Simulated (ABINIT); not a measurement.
# AlN (F-43m): a self-consistent loop beyond G0W0, cycle by cycle, part 2 of 3

Aim: iterate the self-energy on AlN (F-43m) and follow the gap from cycle to cycle.

ABINIT 10.8.3; LDA and many-body steps on it, plane waves. Known limits of the many-body steps: not at the basis limit.

So far. Step 4 (G0W0): The gap on the mesh goes from 3.26 eV to 4.71 eV, a correction of +1.45 eV. Step 5 (QSGW, cycle 1): Against G0W0 in ABINIT (6×6×6 mesh, 82 bands, screening to 264 eV, Godby-Needs plasmon pole), the gap moves by +0.359 eV.

## (6) Screening, 6×6×6 mesh, 82 bands, screening to 264 eV

This step: RPA screening on LDA, plane waves, norm-conserving pseudopotentials.

run.abi

```
acell 3*1.0 Angstrom
rprim 
  -0.000000000000 2.183993559600 2.183993559600
  2.183993559600 -0.000000000000 2.183993559600
  2.183993559600 2.183993559600 -0.000000000000
ntypat 2
znucl 13 7
natom 2
typat 1 2
xred 
  0.000000000000 0.000000000000 0.000000000000
  0.750000000000 0.750000000000 0.750000000000
pp_dirpath "pseudos"
pseudos "Al.upf, N.upf"
ecut 36
ngkpt 6 6 6
nshiftk 1
shiftk 0 0 0
kptopt 1
chksymbreak 0
istwfk *1
occopt 1
irdwfk 1
optdriver 3
nband 82
ecuteps 9.7
inclvkb 2
awtr 1
symchi 1
gwcalctyp 28
mbpt_sciss 2.226 eV
nqptdm 1
qptdm 
  0 0 0
indata_prefix "in"
outdata_prefix "out"
tmpdata_prefix "tmp"
```

On the command line:

```bash
OMP_NUM_THREADS=1 mpirun -n 8 abinit run.abi > log
```

What it wrote:

```text
.Version 10.8.3 of ABINIT. v10.8.2 released Aug 2026.

 Symmetries : space group F-4 3 m (#216); Bravais cF (face-center cubic)
[... echo of the input left out ...]
== DATASET  1 ==================================================================
-   mpi_nproc: 8, omp_nthreads: 1 (-1 if OMP is not activated)

--- !DatasetInfo
iteration_state: {dtset: 1, }
dimensions: {natom: 2, nkpt: 16, mband: 82, nsppol: 1, nspinor: 1, nspden: 1, mpw: 1464, }
cutoff_energies: {ecut:  36.0, pawecutdg:  -1.0, }
electrons: {nelect:   8.00000000E+00, charge:   0.00000000E+00, occopt:   1.00000000E+00, tsmear:   1.00000000E-02, }

 SCREENING: Calculation of the susceptibility and dielectric matrices

 Based on a program developped by R.W. Godby, V. Olevano, G. Onida, and L. Reining.
 Incorporated in ABINIT by V. Olevano, G.-M. Rignanese, and M. Torrent.
.Using double precision arithmetic ; gwpc =  8

[... cell and pseudopotentials left out ...]
--------------------------------------------------------------------------------

 ==== K-mesh for the wavefunctions ====
 Number of points in the irreducible wedge :    16
[... list of points left out ...]
 Together with 24 symmetry operations and time-reversal symmetry
 yields   216 points in the full Brillouin Zone.

 ==== Q-mesh for the screening function ====
 Number of points in the irreducible wedge :    16
[... list of points left out ...]
 Together with 24 symmetry operations and time-reversal symmetry
 yields   216 points in the full Brillouin Zone.

 setmesh: FFT mesh size selected  =    24x   24x   24
          total number of points  =        13824

 vcoul_init : cutoff-mode = AUXILIARY_FUNCTION
 q-points for optical limit:   1
     1)      0.000010    0.000020    0.000030

 Dielectric matrix will be calculated only for some
 selected q points provided by the user through the input variables
 nqptdm and qptdm

- screening: taking advantage of time-reversal symmetry
- Maximum band index for partially occupied states nbvw = 4
- Remaining bands to be divided among processors   nbcw = 78
- Number of bands treated by each node ~9

 rdqps: reading QP wavefunctions of the previous step
        looking for file in_QPS
 file not found, 1st iteration initialized with KS eigenelements

 screening : performing a first self-consistency
 update of the energies in W by a scissor operator
 applying a scissor operator of [eV] :   2.226

 Number of electrons calculated from density =    8.0000; Expected =    8.0000
 average of density, n =  0.056900
 r_s =    1.6129
 omega_plasma =   23.0097 [eV]

 calculating chi0 at frequencies [eV] :
  1    0.000000E+00    0.000000E+00
  2    0.000000E+00    2.300966E+01

--------------------------------------------------------------------------------
  q-point number  1        q = ( 0.000000, 0.000000, 0.000000) [r.l.u.]
--------------------------------------------------------------------------------
[... chi0 elements left out ...]
 For q-point:  0.000010 0.000020 0.000030
  dielectric constant =   3.7405
  dielectric constant without local fields =   4.0601

  Average fulfillment of the sum rule on Im[epsilon] for q-point    1 :     89.51  [%]
[... wings left out ...]
== END DATASET(S) ==============================================================
================================================================================

 -outvars: echo values of variables after computation  --------
           etotal      0.0000000000E+00
            nband          82
             nkpt          16
          spgroup         216
 [... the other variables as echoed above ...]

 Calculation completed.
```

The job ended after 2.3 s (8 MPI ranks of Arm Neoverse V2, shared host; peak memory 0.14 GiB).

This step gave:

* ε∞ with local fields, on this mesh, along the program's q direction: 3.740
* the same without local fields: 4.060
* plasma frequency: 23.01 eV
* plane waves in the screening matrix: 181

This screening uses the functional's bands under a rigid shift, the mean opening of the cycle before.

## (7) Screening, 6×6×6 mesh, 82 bands, screening to 264 eV

This step: RPA screening on LDA from quasiparticle energies and orbitals, plane waves, norm-conserving pseudopotentials.

run.abi: that of step 6 with these lines changed.

```diff
@@ -29,7 +29,21 @@
 symchi 1
+irdqps 1
 gwcalctyp 28
-mbpt_sciss 2.226 eV
-nqptdm 1
+nqptdm 15
 qptdm 
-  0 0 0
+  0.1666666667 0.0000000000 0.0000000000
+  0.3333333333 0.0000000000 0.0000000000
+  0.5000000000 0.0000000000 0.0000000000
+  0.1666666667 0.1666666667 0.0000000000
+  0.3333333333 0.1666666667 0.0000000000
+  0.5000000000 0.1666666667 0.0000000000
+  -0.3333333333 0.1666666667 0.0000000000
+  -0.1666666667 0.1666666667 0.0000000000
+  0.3333333333 0.3333333333 0.0000000000
+  0.5000000000 0.3333333333 0.0000000000
+  -0.3333333333 0.3333333333 0.0000000000
+  0.5000000000 0.5000000000 0.0000000000
+  0.5000000000 0.3333333333 0.1666666667
+  -0.3333333333 0.3333333333 0.1666666667
+  -0.3333333333 0.5000000000 0.1666666667
 indata_prefix "in"
```

mrgscr.stdin

```
2
merged
q0_SCR
out_SCR
1
```

On the command line:

```bash
OMP_NUM_THREADS=1 mpirun -n 8 abinit run.abi > log; mrgscr < mrgscr.stdin
```

What it wrote:

```text
.Version 10.8.3 of ABINIT. v10.8.2 released Aug 2026.

 Symmetries : space group F-4 3 m (#216); Bravais cF (face-center cubic)
[... echo of the input left out ...]
== DATASET  1 ==================================================================
-   mpi_nproc: 8, omp_nthreads: 1 (-1 if OMP is not activated)

--- !DatasetInfo
iteration_state: {dtset: 1, }
dimensions: {natom: 2, nkpt: 16, mband: 82, nsppol: 1, nspinor: 1, nspden: 1, mpw: 1464, }
cutoff_energies: {ecut:  36.0, pawecutdg:  -1.0, }
[...]
q-point number  1        q = ( 0.166667, 0.000000, 0.000000) [r.l.u.]
--------------------------------------------------------------------------------
[... chi0 elements left out ...]
  Average fulfillment of the sum rule on Im[epsilon] for q-point    2 :    108.29  [%]

--------------------------------------------------------------------------------
  q-point number  2        q = ( 0.333333, 0.000000, 0.000000) [r.l.u.]
--------------------------------------------------------------------------------
[... chi0 elements left out ...]
  Average fulfillment of the sum rule on Im[epsilon] for q-point    3 :    100.82  [%]

 [... 13 further q-points ...]
```

Elapsed: 15 s, on 8 MPI ranks; peak memory 1 GiB; 2 min of CPU time.

This step gave:

| Quantity | Value |
| --- | --- |
| plasma frequency | 23.01 eV |
| plane waves in the screening matrix | 181 |

This screening reads the quasiparticle levels of the cycle before.

## (8) QSGW, cycle 2

The corrected levels of the last cycle go back in.

This step: QSGW on LDA, plane waves, norm-conserving pseudopotentials.

run.abi: that of step 7 with these lines changed.

```diff
@@ -23,12 +23,10 @@
 irdwfk 1
-optdriver 3
+optdriver 4
 nband 82
-ecuteps 9.7
-inclvkb 2
-awtr 1
-symchi 1
-irdqps 1
 gwcalctyp 28
-nqptdm 15
-qptdm 
+ecutsigx 36
+symsigma 0
+nkptgw 16
+kptgw 
+  0.0000000000 0.0000000000 0.0000000000
   0.1666666667 0.0000000000 0.0000000000
@@ -48,2 +46,24 @@
   -0.3333333333 0.5000000000 0.1666666667
+bdgw 
+  1 13
+  1 13
+  1 13
+  1 13
+  1 13
+  1 13
+  1 13
+  1 13
+  1 13
+  1 13
+  1 13
+  1 13
+  1 13
+  1 13
+  1 13
+  1 13
+ecuteps 9.7
+irdscr 1
+ppmodel 1
+irdqps 1
+rhoqpmix 0.3
 indata_prefix "in"
```

On the command line:

```bash
OMP_NUM_THREADS=1 mpirun -n 8 abinit run.abi > log
```

What it wrote:

```text
.Version 10.8.3 of ABINIT. v10.8.2 released Aug 2026.

 Symmetries : space group F-4 3 m (#216); Bravais cF (face-center cubic)
[... echo of the input left out ...]
== DATASET  1 ==================================================================
-   mpi_nproc: 8, omp_nthreads: 1 (-1 if OMP is not activated)

--- !DatasetInfo
iteration_state: {dtset: 1, }
dimensions: {natom: 2, nkpt: 16, mband: 82, nsppol: 1, nspinor: 1, nspden: 1, mpw: 1464, }
cutoff_energies: {ecut:  36.0, pawecutdg:  -1.0, }
[...]
.  kptgw no:  3; Maximum DeltaE = (  -0.709   0.028) for band index:  1
[...]
.  kptgw no: 15; Maximum DeltaE = (   0.860  -0.006) for band index: 13
.  kptgw no: 16; Maximum DeltaE = (   0.960  -0.021) for band index: 13

== END DATASET(S) ==============================================================
================================================================================

 -outvars: echo values of variables after computation  --------
           etotal      0.0000000000E+00
            nband          82
             nkpt          16
          spgroup         216
 [... the other variables as echoed above ...]

 Calculation completed.
```

The job ended after 3.9 min (8 MPI ranks; peak memory 1.9 GiB).

Numbers from this step:

* quasiparticle gap on the mesh: 5.446 eV
* gap of the density functional on the mesh: 3.259 eV
* k of the valence top: 0, 0, 0
* k of the conduction bottom: 0.5, 0.5, 0
* least direct quasiparticle gap on the computed points: 6.519 eV

Against the cycle before, the gap moves by +0.374 eV.

## (9) Screening, 6×6×6 mesh, 82 bands, screening to 264 eV

This step: RPA screening on LDA, plane waves, norm-conserving pseudopotentials.

run.abi

```
acell 3*1.0 Angstrom
rprim 
  -0.000000000000 2.183993559600 2.183993559600
  2.183993559600 -0.000000000000 2.183993559600
  2.183993559600 2.183993559600 -0.000000000000
ntypat 2
znucl 13 7
natom 2
typat 1 2
xred 
  0.000000000000 0.000000000000 0.000000000000
  0.750000000000 0.750000000000 0.750000000000
pp_dirpath "pseudos"
pseudos "Al.upf, N.upf"
ecut 36
ngkpt 6 6 6
nshiftk 1
shiftk 0 0 0
kptopt 1
chksymbreak 0
istwfk *1
occopt 1
irdwfk 1
optdriver 3
nband 82
ecuteps 9.7
inclvkb 2
awtr 1
symchi 1
gwcalctyp 28
mbpt_sciss 2.590 eV
nqptdm 1
qptdm 
  0 0 0
indata_prefix "in"
outdata_prefix "out"
tmpdata_prefix "tmp"
```

What it wrote:

```text
.Version 10.8.3 of ABINIT. v10.8.2 released Aug 2026.

 Symmetries : space group F-4 3 m (#216); Bravais cF (face-center cubic)
[... echo of the input left out ...]
== DATASET  1 ==================================================================
-   mpi_nproc: 8, omp_nthreads: 1 (-1 if OMP is not activated)

--- !DatasetInfo
iteration_state: {dtset: 1, }
dimensions: {natom: 2, nkpt: 16, mband: 82, nsppol: 1, nspinor: 1, nspden: 1, mpw: 1464, }
cutoff_energies: {ecut:  36.0, pawecutdg:  -1.0, }
[...]
[... chi0 elements left out ...]
 For q-point:  0.000010 0.000020 0.000030
  dielectric constant =   3.6579
  dielectric constant without local fields =   3.9627

  Average fulfillment of the sum rule on Im[epsilon] for q-point    1 :     90.23  [%]
[... wings left out ...]
== END DATASET(S) ==============================================================
================================================================================

 -outvars: echo values of variables after computation  --------
           etotal      0.0000000000E+00
            nband          82
             nkpt          16
          spgroup         216
 [... the other variables as echoed above ...]

 Calculation completed.
```

Wall time 2.3 s (8 MPI ranks); peak memory 0.14 GiB.

Numbers from this step:

- ε∞ with local fields, on this mesh, along the program's q direction: 3.658
- the same without local fields: 3.963
- plasma frequency: 23.01 eV
- plane waves in the screening matrix: 181

This screening uses the functional's bands under a rigid shift, the mean opening of the cycle before.

## (10) Screening, 6×6×6 mesh, 82 bands, screening to 264 eV

This step: RPA screening on LDA from quasiparticle energies and orbitals, plane waves, norm-conserving pseudopotentials.

run.abi: that of step 9 with these lines changed.

```diff
@@ -29,7 +29,21 @@
 symchi 1
+irdqps 1
 gwcalctyp 28
-mbpt_sciss 2.590 eV
-nqptdm 1
+nqptdm 15
 qptdm 
-  0 0 0
+  0.1666666667 0.0000000000 0.0000000000
+  0.3333333333 0.0000000000 0.0000000000
+  0.5000000000 0.0000000000 0.0000000000
+  0.1666666667 0.1666666667 0.0000000000
+  0.3333333333 0.1666666667 0.0000000000
+  0.5000000000 0.1666666667 0.0000000000
+  -0.3333333333 0.1666666667 0.0000000000
+  -0.1666666667 0.1666666667 0.0000000000
+  0.3333333333 0.3333333333 0.0000000000
+  0.5000000000 0.3333333333 0.0000000000
+  -0.3333333333 0.3333333333 0.0000000000
+  0.5000000000 0.5000000000 0.0000000000
+  0.5000000000 0.3333333333 0.1666666667
+  -0.3333333333 0.3333333333 0.1666666667
+  -0.3333333333 0.5000000000 0.1666666667
 indata_prefix "in"
```

mrgscr.stdin is that of step 7.

On the command line:

```bash
OMP_NUM_THREADS=1 mpirun -n 8 abinit run.abi > log; mrgscr < mrgscr.stdin
```

What it wrote:

```text
.Version 10.8.3 of ABINIT. v10.8.2 released Aug 2026.

 Symmetries : space group F-4 3 m (#216); Bravais cF (face-center cubic)
[... echo of the input left out ...]
== DATASET  1 ==================================================================
-   mpi_nproc: 8, omp_nthreads: 1 (-1 if OMP is not activated)

--- !DatasetInfo
iteration_state: {dtset: 1, }
dimensions: {natom: 2, nkpt: 16, mband: 82, nsppol: 1, nspinor: 1, nspden: 1, mpw: 1464, }
cutoff_energies: {ecut:  36.0, pawecutdg:  -1.0, }
[...]
q-point number  1        q = ( 0.166667, 0.000000, 0.000000) [r.l.u.]
--------------------------------------------------------------------------------
[... chi0 elements left out ...]
  Average fulfillment of the sum rule on Im[epsilon] for q-point    2 :    109.81  [%]

--------------------------------------------------------------------------------
  q-point number  2        q = ( 0.333333, 0.000000, 0.000000) [r.l.u.]
--------------------------------------------------------------------------------
[... chi0 elements left out ...]
  Average fulfillment of the sum rule on Im[epsilon] for q-point    3 :    102.15  [%]

 [... 13 further q-points ...]
```

It took 15 s on 8 MPI ranks; peak memory 1 GiB; 2 min of CPU time.

Numbers from this step:

```
plasma frequency                    : 23.01 eV
plane waves in the screening matrix : 181
```

This screening reads the quasiparticle levels of the cycle before.

## (11) QSGW, cycle 3

This step: QSGW on LDA, plane waves, norm-conserving pseudopotentials.

run.abi: that of step 10 with these lines changed.

```diff
@@ -23,12 +23,10 @@
 irdwfk 1
-optdriver 3
+optdriver 4
 nband 82
-ecuteps 9.7
-inclvkb 2
-awtr 1
-symchi 1
-irdqps 1
 gwcalctyp 28
-nqptdm 15
-qptdm 
+ecutsigx 36
+symsigma 0
+nkptgw 16
+kptgw 
+  0.0000000000 0.0000000000 0.0000000000
   0.1666666667 0.0000000000 0.0000000000
@@ -48,2 +46,24 @@
   -0.3333333333 0.5000000000 0.1666666667
+bdgw 
+  1 13
+  1 13
+  1 13
+  1 13
+  1 13
+  1 13
+  1 13
+  1 13
+  1 13
+  1 13
+  1 13
+  1 13
+  1 13
+  1 13
+  1 13
+  1 13
+ecuteps 9.7
+irdscr 1
+ppmodel 1
+irdqps 1
+rhoqpmix 0.3
 indata_prefix "in"
```

On the command line:

```bash
OMP_NUM_THREADS=1 mpirun -n 8 abinit run.abi > log
```

What it wrote:

```text
.Version 10.8.3 of ABINIT. v10.8.2 released Aug 2026.

 Symmetries : space group F-4 3 m (#216); Bravais cF (face-center cubic)
[... echo of the input left out ...]
== DATASET  1 ==================================================================
-   mpi_nproc: 8, omp_nthreads: 1 (-1 if OMP is not activated)

--- !DatasetInfo
iteration_state: {dtset: 1, }
dimensions: {natom: 2, nkpt: 16, mband: 82, nsppol: 1, nspinor: 1, nspden: 1, mpw: 1464, }
cutoff_energies: {ecut:  36.0, pawecutdg:  -1.0, }
[...]
.  kptgw no:  3; Maximum DeltaE = (  -0.110   0.000) for band index:  4
[...]
.  kptgw no: 15; Maximum DeltaE = (  -0.133   0.023) for band index:  1
.  kptgw no: 16; Maximum DeltaE = (  -0.131   0.015) for band index:  1

== END DATASET(S) ==============================================================
================================================================================

 -outvars: echo values of variables after computation  --------
           etotal      0.0000000000E+00
            nband          82
             nkpt          16
          spgroup         216
 [... the other variables as echoed above ...]

 Calculation completed.
```

Run time: 3.9 min. Hardware: 8 MPI ranks; peak memory 1.9 GiB.

Numbers from this step:

```
quasiparticle gap on the mesh                         : 5.661 eV
gap of the density functional on the mesh             : 3.259 eV
k of the valence top                                  : 0, 0, 0
k of the conduction bottom                            : 0.5, 0.5, 0
least direct quasiparticle gap on the computed points : 6.698 eV
```

Against the cycle before, the gap moves by +0.215 eV.

## (12) Screening, 6×6×6 mesh, 82 bands, screening to 264 eV

This step: RPA screening on LDA, plane waves, norm-conserving pseudopotentials.

run.abi

```
acell 3*1.0 Angstrom
rprim 
  -0.000000000000 2.183993559600 2.183993559600
  2.183993559600 -0.000000000000 2.183993559600
  2.183993559600 2.183993559600 -0.000000000000
ntypat 2
znucl 13 7
natom 2
typat 1 2
xred 
  0.000000000000 0.000000000000 0.000000000000
  0.750000000000 0.750000000000 0.750000000000
pp_dirpath "pseudos"
pseudos "Al.upf, N.upf"
ecut 36
ngkpt 6 6 6
nshiftk 1
shiftk 0 0 0
kptopt 1
chksymbreak 0
istwfk *1
occopt 1
irdwfk 1
optdriver 3
nband 82
ecuteps 9.7
inclvkb 2
awtr 1
symchi 1
gwcalctyp 28
mbpt_sciss 2.772 eV
nqptdm 1
qptdm 
  0 0 0
indata_prefix "in"
outdata_prefix "out"
tmpdata_prefix "tmp"
```

What it wrote:

```text
.Version 10.8.3 of ABINIT. v10.8.2 released Aug 2026.

 Symmetries : space group F-4 3 m (#216); Bravais cF (face-center cubic)
[... echo of the input left out ...]
== DATASET  1 ==================================================================
-   mpi_nproc: 8, omp_nthreads: 1 (-1 if OMP is not activated)

--- !DatasetInfo
iteration_state: {dtset: 1, }
dimensions: {natom: 2, nkpt: 16, mband: 82, nsppol: 1, nspinor: 1, nspden: 1, mpw: 1464, }
cutoff_energies: {ecut:  36.0, pawecutdg:  -1.0, }
[...]
[... chi0 elements left out ...]
 For q-point:  0.000010 0.000020 0.000030
  dielectric constant =   3.6187
  dielectric constant without local fields =   3.9164

  Average fulfillment of the sum rule on Im[epsilon] for q-point    1 :     90.59  [%]
[... wings left out ...]
== END DATASET(S) ==============================================================
================================================================================

 -outvars: echo values of variables after computation  --------
           etotal      0.0000000000E+00
            nband          82
             nkpt          16
          spgroup         216
 [... the other variables as echoed above ...]

 Calculation completed.
```

Run time: 2.3 s. Hardware: 8 MPI ranks; peak memory 0.14 GiB; 17 s of CPU time.

Numbers from this step:

| Property | Result |
| --- | --- |
| ε∞ with local fields, on this mesh, along the program's q direction | 3.619 |
| the same without local fields | 3.916 |
| plasma frequency | 23.01 eV |
| plane waves in the screening matrix | 181 |

This screening uses the functional's bands under a rigid shift, the mean opening of the cycle before.

[end of part 2 of 3]

[Paths, hosts, dates, memory and timing lines, banners, echoed tables and standing remarks are left out of the program output.]

[Logs are printed without paths, hosts, clocks, repeated set-up lines and the standing remarks that a program may print on its own settings, such as how far it seeks lower states.]

[Runs of the session that timed out or met a known fault of the program may be left out.]

[Hosts, paths, dates, database ids (printed as entryN), source tags and the programs' standing remarks are cut or masked in the printed files.]

[G0W0 gaps are taken among the corrected bands and points alone; a level outside them can change the order at an edge.]

[Where the unnamed code stands beside ABINIT at settings called matched, ABINIT's density can come from a denser mesh and the files from another edition; pairs whose starting gaps differed by over 0.03 eV were left out, so agreement reads better than it is.]
